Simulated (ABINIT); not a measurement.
# BN (P6_3/mmc): one start, several treatments of the self-energy, part 2 of 2

Wanted: the gap of BN (P6_3/mmc) under several approximations, with cost.

ABINIT 10.8.3; PBE and many-body steps on it, plane waves. Known limits of the many-body steps: not at the basis limit; coarse k mesh.

So far. Step 5 (G0W0, Hybertsen-Louie plasmon pole): Against G0W0 in ABINIT (6×6×4 mesh, 115 bands, screening to 190.5 eV, Godby-Needs plasmon pole), the gap moves by +0.250 eV. Step 6 (G0W0, von der Linden-Horsch plasmon pole): Against G0W0 in ABINIT (6×6×4 mesh, 115 bands, screening to 190.5 eV, Godby-Needs plasmon pole), the gap moves by −0.004 eV.

## 7. G0W0, Engel-Farid plasmon pole

Level of this step: G0W0 on PBE, plane waves, norm-conserving pseudopotentials (ABINIT).

run.abi reads:

```
acell 3*1.0 Angstrom
rprim 
  2.503989999987 0.000000000003 0.000000000000
  -1.251994999996 2.168518950810 0.000000000000
  0.000000000000 0.000000000000 6.661200000000
ntypat 2
znucl 5 7
natom 4
typat 1 1 2 2
xred 
  0.333333333333 0.666666666667 0.250000000000
  0.666666666667 0.333333333333 0.750000000000
  0.333333333333 0.666666666667 0.750000000000
  0.666666666667 0.333333333333 0.250000000000
pp_dirpath "pseudos"
pseudos "B.upf, N.upf"
ecut 36
ngkpt 6 6 4
nshiftk 1
shiftk 0 0 0
kptopt 1
chksymbreak 0
istwfk *1
occopt 1
irdwfk 1
optdriver 4
nband 115
gwcalctyp 0
ecutsigx 36
symsigma 1
nkptgw 3
kptgw 
  0.3333333333 0.3333333333 0.5000000000
  0.5000000000 0.0000000000 0.0000000000
  0.0000000000 0.0000000000 0.0000000000
bdgw 
  7 10
  7 10
  7 10
ecuteps 7
irdscr 1
ppmodel 4
indata_prefix "in"
outdata_prefix "out"
tmpdata_prefix "tmp"
```

The run is started by

```
$ OMP_NUM_THREADS=1 mpirun -n 4 abinit run.abi > log
```

Log:

```text
.Version 10.8.3 of ABINIT. v10.8.2 released Aug 2026.

 Symmetries : space group P6_3/m m c (#194); Bravais hP (primitive hexag.)
[... echo of the input left out ...]
== DATASET  1 ==================================================================
-   mpi_nproc: 4, omp_nthreads: 1 (-1 if OMP is not activated)

--- !DatasetInfo
iteration_state: {dtset: 1, }
dimensions: {natom: 4, nkpt: 21, mband: 115, nsppol: 1, nspinor: 1, nspden: 1, mpw: 2542, }
cutoff_energies: {ecut:  36.0, pawecutdg:  -1.0, }
[...]
Band     E0 <VxcDFT>   SigX SigC(E0)      Z dSigC/dE  Sig(E)    E-E0       E
[...]
9   8.056  -8.607  -4.485  -3.903   0.868  -0.152  -8.417   0.190   8.247
       10  13.045 -13.671  -7.109  -4.987   0.822  -0.216 -12.376   1.294  14.339

== END DATASET(S) ==============================================================
================================================================================

 -outvars: echo values of variables after computation  --------
           etotal      0.0000000000E+00
            nband         115
             nkpt          21
          spgroup         194
 [... the other variables as echoed above ...]

 Calculation completed.
```

Elapsed: 10 s, on 4 MPI ranks of Arm Neoverse V1, shared host; peak memory 0.95 GiB; 41 s of CPU time.

This step gave:

```
G0W0 gap on the points computed              : 5.848 eV
starting gap on the mesh                     : 4.314 eV
k of the valence top                         : 0.3333, 0.3333, 0.5
k of the conduction bottom                   : 0.5, 0, 0
least direct G0W0 gap on the computed points : 6.319 eV
```

Against G0W0 in ABINIT (6×6×4 mesh, 115 bands, screening to 190.5 eV, Godby-Needs plasmon pole), the gap moves by +0.081 eV.

## 8. One-shot Hartree-Fock

This step: one-shot Hartree-Fock on PBE, plane waves, norm-conserving pseudopotentials.

run.abi: that of step 7 with these lines changed.

```diff
@@ -26,4 +26,4 @@
 optdriver 4
-nband 115
-gwcalctyp 0
+nband 12
+gwcalctyp 5
 ecutsigx 36
@@ -39,5 +39,4 @@
   7 10
-ecuteps 7
-irdscr 1
-ppmodel 4
+ixc_sigma 40
+fftgw 31
 indata_prefix "in"
```

Log:

```text
.Version 10.8.3 of ABINIT. v10.8.2 released Aug 2026.

 Symmetries : space group P6_3/m m c (#194); Bravais hP (primitive hexag.)
[... echo of the input left out ...]
== DATASET  1 ==================================================================
-   mpi_nproc: 4, omp_nthreads: 1 (-1 if OMP is not activated)

--- !DatasetInfo
iteration_state: {dtset: 1, }
dimensions: {natom: 4, nkpt: 21, mband: 12, nsppol: 1, nspinor: 1, nspden: 1, mpw: 2542, }
cutoff_energies: {ecut:  36.0, pawecutdg:  -1.0, }
[...]
Band     E0 <VxcDFT>   SigX SigC(E0)      Z dSigC/dE  Sig(E)    E-E0       E
[...]
9   8.056  -8.607  -4.485   0.000   1.000   0.000  -4.485   4.123  12.179
       10  13.045 -13.671  -7.109   0.000   1.000   0.000  -7.109   6.562  19.607

== END DATASET(S) ==============================================================
================================================================================

 -outvars: echo values of variables after computation  --------
           etotal      0.0000000000E+00
            nband          12
             nkpt          21
          spgroup         194
 [... the other variables as echoed above ...]

 Calculation completed.
```

Elapsed: 2.9 s, on 4 MPI ranks; peak memory 0.16 GiB.

This step gave:

```
quasiparticle gap on the points computed              : 12.52 eV
starting gap on the mesh                              : 4.314 eV
k of the valence top                                  : 0.3333, 0.3333, 0.5
k of the conduction bottom                            : 0.5, 0, 0
least direct quasiparticle gap on the computed points : 13.17 eV
```

Against G0W0 in ABINIT (6×6×4 mesh, 115 bands, screening to 190.5 eV, Godby-Needs plasmon pole), the gap moves by +6.749 eV.

## 9. Screening, 6×6×4 mesh, 115 bands, screening to 190.5 eV

This step: RPA screening on PBE, plane waves, norm-conserving pseudopotentials.

run.abi: that of step 8 with these lines changed.

```diff
@@ -25,18 +25,14 @@
 irdwfk 1
-optdriver 4
-nband 12
-gwcalctyp 5
-ecutsigx 36
-symsigma 1
-nkptgw 3
-kptgw 
-  0.3333333333 0.3333333333 0.5000000000
-  0.5000000000 0.0000000000 0.0000000000
-  0.0000000000 0.0000000000 0.0000000000
-bdgw 
-  7 10
-  7 10
-  7 10
-ixc_sigma 40
-fftgw 31
+optdriver 3
+nband 115
+ecuteps 7
+inclvkb 2
+awtr 1
+symchi 1
+gwcalctyp 2
+nfreqre 16
+freqremax 40 eV
+nfreqim 8
+spmeth 1
+nomegasf 120
 indata_prefix "in"
```

Log:

```text
.Version 10.8.3 of ABINIT. v10.8.2 released Aug 2026.

 Symmetries : space group P6_3/m m c (#194); Bravais hP (primitive hexag.)
[... echo of the input left out ...]
== DATASET  1 ==================================================================
-   mpi_nproc: 4, omp_nthreads: 1 (-1 if OMP is not activated)

--- !DatasetInfo
iteration_state: {dtset: 1, }
dimensions: {natom: 4, nkpt: 21, mband: 115, nsppol: 1, nspinor: 1, nspden: 1, mpw: 2542, }
cutoff_energies: {ecut:  36.0, pawecutdg:  -1.0, }
electrons: {nelect:   1.60000000E+01, charge:   0.00000000E+00, occopt:   1.00000000E+00, tsmear:   1.00000000E-02, }

 SCREENING: Calculation of the susceptibility and dielectric matrices

 Based on a program developped by R.W. Godby, V. Olevano, G. Onida, and L. Reining.
 Incorporated in ABINIT by V. Olevano, G.-M. Rignanese, and M. Torrent.
.Using double precision arithmetic ; gwpc =  8

[... cell and pseudopotentials left out ...]
--------------------------------------------------------------------------------

 ==== K-mesh for the wavefunctions ====
 Number of points in the irreducible wedge :    21
[... list of points left out ...]
 Together with 24 symmetry operations and time-reversal symmetry
 yields   144 points in the full Brillouin Zone.

 ==== Q-mesh for the screening function ====
 Number of points in the irreducible wedge :    21
[... list of points left out ...]
 Together with 24 symmetry operations and time-reversal symmetry
 yields   144 points in the full Brillouin Zone.

 setmesh: FFT mesh size selected  =    15x   15x   50
          total number of points  =        11250

 vcoul_init : cutoff-mode = AUXILIARY_FUNCTION
 q-points for optical limit:   1
     1)      0.000010    0.000020    0.000030

- screening: taking advantage of time-reversal symmetry
- Maximum band index for partially occupied states nbvw = 8
- Remaining bands to be divided among processors   nbcw = 107
- Number of bands treated by each node ~26

 Number of electrons calculated from density =   16.0000; Expected =   16.0000
 average of density, n =  0.065550
 r_s =    1.5386
 omega_plasma =   24.6969 [eV]

 calculating chi0 at frequencies [eV] :
  1    0.000000E+00    0.000000E+00
  2    2.666667E+00    0.000000E+00
  3    5.333333E+00    0.000000E+00
[...]
23    0.000000E+00    6.289881E+01
 24    0.000000E+00    8.856221E+01

--------------------------------------------------------------------------------
  q-point number  1        q = ( 0.000000, 0.000000, 0.000000) [r.l.u.]
--------------------------------------------------------------------------------
[... chi0 elements left out ...]
  [... further frequencies ...]

 No. of calculated frequencies >  15, stop printing
 For q-point:  0.000010 0.000020 0.000030
  dielectric constant =   4.2524
  dielectric constant without local fields =   4.5801

  Average fulfillment of the sum rule on Im[epsilon] for q-point    1 :     86.86  [%]
[... wings left out ...]
  q-point number  2        q = ( 0.166667, 0.000000, 0.000000) [r.l.u.]
--------------------------------------------------------------------------------
[... chi0 elements left out ...]
  [... further frequencies ...]

 No. of calculated frequencies >  15, stop printing
  Average fulfillment of the sum rule on Im[epsilon] for q-point    2 :     91.97  [%]

 [... 19 further q-points ...]
```

Wall time 3.1 min (4 MPI ranks); peak memory 1.2 GiB.

This step gave:

* ε∞ with local fields, on this mesh, along the program's q direction: 4.252
* the same without local fields: 4.580
* plasma frequency: 24.70 eV
* plane waves in the screening matrix: 213

## 10. G0W0, contour deformation

This step: G0W0 on PBE, plane waves, norm-conserving pseudopotentials.

run.abi: that of step 9 with these lines changed.

```diff
@@ -25,14 +25,18 @@
 irdwfk 1
-optdriver 3
+optdriver 4
 nband 115
+gwcalctyp 2
+ecutsigx 36
+symsigma 1
+nkptgw 3
+kptgw 
+  0.3333333333 0.3333333333 0.5000000000
+  0.5000000000 0.0000000000 0.0000000000
+  0.0000000000 0.0000000000 0.0000000000
+bdgw 
+  7 10
+  7 10
+  7 10
 ecuteps 7
-inclvkb 2
-awtr 1
-symchi 1
-gwcalctyp 2
-nfreqre 16
-freqremax 40 eV
-nfreqim 8
-spmeth 1
-nomegasf 120
+irdscr 1
 indata_prefix "in"
```

Log:

```text
.Version 10.8.3 of ABINIT. v10.8.2 released Aug 2026.

 Symmetries : space group P6_3/m m c (#194); Bravais hP (primitive hexag.)
[... echo of the input left out ...]
== DATASET  1 ==================================================================
-   mpi_nproc: 4, omp_nthreads: 1 (-1 if OMP is not activated)

--- !DatasetInfo
iteration_state: {dtset: 1, }
dimensions: {natom: 4, nkpt: 21, mband: 115, nsppol: 1, nspinor: 1, nspden: 1, mpw: 2542, }
cutoff_energies: {ecut:  36.0, pawecutdg:  -1.0, }
[...]
Band     E0 <VxcDFT>   SigX SigC(E0)      Z dSigC/dE  Sig(E)    E-E0       E
[...]
10  13.045 -13.671  -7.109  -5.008   0.751  -0.332 -12.504   1.166  14.211
       10   0.000   0.000   0.000  -0.036   0.000   0.000  -0.027  -0.027  -0.027

== END DATASET(S) ==============================================================
================================================================================

 -outvars: echo values of variables after computation  --------
           etotal      0.0000000000E+00
            nband         115
             nkpt          21
          spgroup         194
 [... the other variables as echoed above ...]

 Calculation completed.
```

Run time: 16 s. Hardware: 4 MPI ranks; peak memory 1.5 GiB; 62 s of CPU time.

This step gave:

```
G0W0 gap on the points computed              : 5.784 eV
starting gap on the mesh                     : 4.314 eV
k of the valence top                         : 0.3333, 0.3333, 0.5
k of the conduction bottom                   : 0.5, 0, 0
least direct G0W0 gap on the computed points : 6.248 eV
```

Against G0W0 in ABINIT (6×6×4 mesh, 115 bands, screening to 190.5 eV, Godby-Needs plasmon pole), the gap moves by +0.017 eV.

## 11. Side by side

Times are wall times on 4 MPI ranks of Arm Neoverse V1, shared host, good to a factor of about two. A run's time includes the screening step that it read.

| run | mesh | bands | screening cutoff (eV) | DFT gap (eV) | gap on the mesh (eV) | direct (eV) | ε∞ used | time |
| --- | --- | --- | --- | --- | --- | --- | --- | --- |
| G0W0, Godby-Needs plasmon pole | 6×6×4 | 115 | 190.5 | 4.314 | 5.767 | 6.243 | 4.22 | 2 min |
| G0W0, Hybertsen-Louie plasmon pole | 6×6×4 | 115 | 190.5 | 4.314 | 6.017 | 6.512 | 4.22 | 2 min |
| G0W0, von der Linden-Horsch plasmon pole | 6×6×4 | 115 | 190.5 | 4.314 | 5.763 | 6.252 | 4.22 | 1.7 min |
| G0W0, Engel-Farid plasmon pole | 6×6×4 | 115 | 190.5 | 4.314 | 5.848 | 6.319 | 4.22 | 1.7 min |
| one-shot Hartree-Fock | 6×6×4 | - | - | 4.314 | 12.516 | 13.169 | - | 2.9 s |
| G0W0, contour deformation | 6×6×4 | 115 | 190.5 | 4.314 | 5.784 | 6.248 | 4.25 | 3.3 min |

## 12. What came out

```yaml
g0w0_godby_needs_plasmon_pole: 5.767 eV
g0w0_hybertsen_louie_plasmon_pole: 6.017 eV
g0w0_von_der_linden_horsch_plasmon_pole: 5.763 eV
g0w0_engel_farid_plasmon_pole: 5.848 eV
one_shot_hartree_fock: 12.516 eV
g0w0_contour_deformation: 5.784 eV
known_limits: not at the basis limit; coarse k mesh
```

What this shows: G0W0, Hybertsen-Louie plasmon pole: +0.250 eV against G0W0, Godby-Needs plasmon pole. G0W0, von der Linden-Horsch plasmon pole: −0.004 eV against G0W0, Godby-Needs plasmon pole. G0W0, Engel-Farid plasmon pole: +0.081 eV against G0W0, Godby-Needs plasmon pole. One-shot Hartree-Fock: +6.749 eV against G0W0, Godby-Needs plasmon pole. G0W0, contour deformation: +0.017 eV against G0W0, Godby-Needs plasmon pole. Bare exchange alone opens the gap to 12.52 eV; against G0W0, correlation takes back 6.75 eV. Against experiment, by G0W0, Godby-Needs plasmon pole: the gap of 5.77 eV lies −0.21 eV from the measured 5.98 eV (exciton, quoted 2008). An exciton line or allowed optical edge lies below the quasiparticle gap by the binding energy; a forbidden edge can push the onset above it. These are gaps on the mesh, at modest bands and cutoff. The calculation has static nuclei and no excitons; a measured gap holds zero-point and thermal motion, which mostly lowers it. Bands and cutoff are finite, so the gap is not at the basis limit. The miss can reach some tenths of an eV and take either sign; the mesh is an error of its own. In the G0W0 runs levels were corrected at 3 k points alone, so a gap called «on the mesh» is the least over those, and an edge elsewhere would be missed. The 6×6×4 mesh is coarse for this cell, which bears on the long-range parts of exchange and screening.

[Paths, hosts, dates, memory and timing lines, banners, echoed tables and standing remarks are left out of the program output.]

[Logs are printed without paths, hosts, clocks, repeated set-up lines and the standing remarks that a program may print on its own settings, such as how far it seeks lower states.]

[Runs of the session that timed out or met a known fault of the program may be left out.]

[Hosts, paths, dates, database ids (printed as entryN), source tags and the programs' standing remarks are cut or masked in the printed files.]

[G0W0 gaps are taken among the corrected bands and points alone; a level outside them can change the order at an edge.]

[Where the unnamed code stands beside ABINIT at settings called matched, ABINIT's density can come from a denser mesh and the files from another edition; pairs whose starting gaps differed by over 0.03 eV were left out, so agreement reads better than it is.]
